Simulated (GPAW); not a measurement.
The Br K edge of atom 2 in CsBr (Pm-3m), with 8 Cs at 3.71 Å (cubic, site symmetry m-3m), was computed in 2 ways: full core hole (charged cell) and no core hole. Program and functional: GPAW, LDA, Gaussian full width 2.52 eV up to 4 eV, rising linearly to 3.5 eV at 25 eV; cells of 2 and 8 atoms (the run without a hole in the smaller).

Each run is counted from its own lowest empty level or Fermi level and scaled to a mean of 1 over its first 20 eV.

```
E (eV)  run 1  run 2
  -2.0   0.00   0.00
  -1.5   0.01   0.01
  -1.0   0.02   0.02
  -0.5   0.06   0.06
   0.0   0.12   0.15
   0.5   0.24   0.29
   1.0   0.41   0.51
   1.5   0.63   0.80
   2.0   0.89   1.10
   2.5   1.19   1.36
   3.0   1.49   1.53
   3.5   1.74   1.59
   4.0   1.87   1.56
   4.5   1.82   1.44
   5.0   1.61   1.29
   5.5   1.29   1.13
   6.0   1.00   0.99
   6.5   0.82   0.88
   7.0   0.77   0.81
   7.5   0.80   0.75
   8.0   0.84   0.71
   8.5   0.85   0.68
   9.0   0.82   0.68
   9.5   0.80   0.72
  10.0   0.78   0.78
  10.5   0.80   0.84
  11.0   0.83   0.89
  11.5   0.86   0.90
  12.0   0.89   0.90
  12.5   0.92   0.90
  13.0   0.93   0.92
  13.5   0.95   0.98
  14.0   0.95   1.08
  14.5   0.97   1.21
  15.0   1.00   1.33
  15.5   1.05   1.39
  16.0   1.11   1.39
  16.5   1.16   1.32
  17.0   1.17   1.20
  17.5   1.14   1.06
  18.0   1.08   0.94
  18.5   1.01   0.85
  19.0   0.94   0.80
  19.5   0.88   0.79
  20.0   0.84   0.82
  20.5   0.81   0.88
  21.0   0.82   0.98
  21.5   0.85   1.09
  22.0   0.91   1.20
  22.5   0.98   1.28
  23.0   1.05   1.32
  23.5   1.10   1.30
  24.0   1.12   1.24
  24.5   1.11   1.14
  25.0   1.08   1.03
  25.5   1.04   0.95
  26.0   1.01   0.92
  26.5   0.99   0.95
  27.0   0.99   1.04
  27.5   1.01   1.16
  28.0   1.05   1.29
  28.5   1.10   1.38
  29.0   1.15   1.42
  29.5   1.20   1.39
  30.0   1.23   1.29
  30.5   1.23   1.15
```

The database entry behind the starting cell differs from later determinations by our own check (0.1 to 0.3 % short, probably kX units), so it need not match the best structure at ambient conditions.

Q: Which run is which?

Run 1: no core hole (area from −2 to 6 eV 7.0, main maxima 4.2 eV (1.88), 8.4 eV (0.85), 16.8 eV (1.17) and 24.2 eV (1.12)). Run 2: full core hole (charged cell) (area from −2 to 6 eV 6.7, main maxima 3.6 eV (1.59), 15.8 eV (1.40), 23.0 eV (1.32) and 29.0 eV (1.42)). With each curve scaled to its own mean, the area from −2 to 6 eV with the hole is 6.7 against 7.0, and the centre of weight from −1 to 20 eV moves by +0.1 eV (first and strongest maxima below 20 eV: 4.2 eV (1.88), 8.4 eV (0.85) and 16.8 eV (1.17) without the hole, 3.6 eV (1.59) and 15.8 eV (1.40) with it); the shape changes all the same, by 16 % r.m.s.

What the underlying runs cost (GPAW, LDA, CsBr, cutoff 430 eV), all on 4 MPI ranks of Arm Neoverse V2, shared host:

| run | atoms | k-mesh | spectrum's k-mesh | empty bands | core hole | wall time |
| --- | --- | --- | --- | --- | --- | --- |
| SCF | 2 | 6×6×6 | – | – | – | 3.3 s |
| core-level spectrum | 2 | 6×6×6 | 5×5×5 | 50 | – | 7 s |
| core-level spectrum | 8 | 3×3×3 | 3×3×3 | 190 | FCH | 75 s |

[Banner, clock and machine lines of the logs are left out without a mark of their own.]

[Logs are printed without paths, hosts, clocks, repeated set-up lines and the standing remarks that a program may print on its own settings, such as how far it seeks lower states.]

[Hosts, paths, dates, database ids (printed as entryN), source tags and the programs' standing remarks are cut or masked in the printed files.]

[Lists of maxima count a maximum above −3 eV only where it reaches 4 % of the highest in the window and stands out from its surroundings by 2 % of it (1.5 % where it reaches 55 %); shoulders and weaker maxima are passed over, and of the rest the first, up to two pre-edge ones and the few strongest are named.]
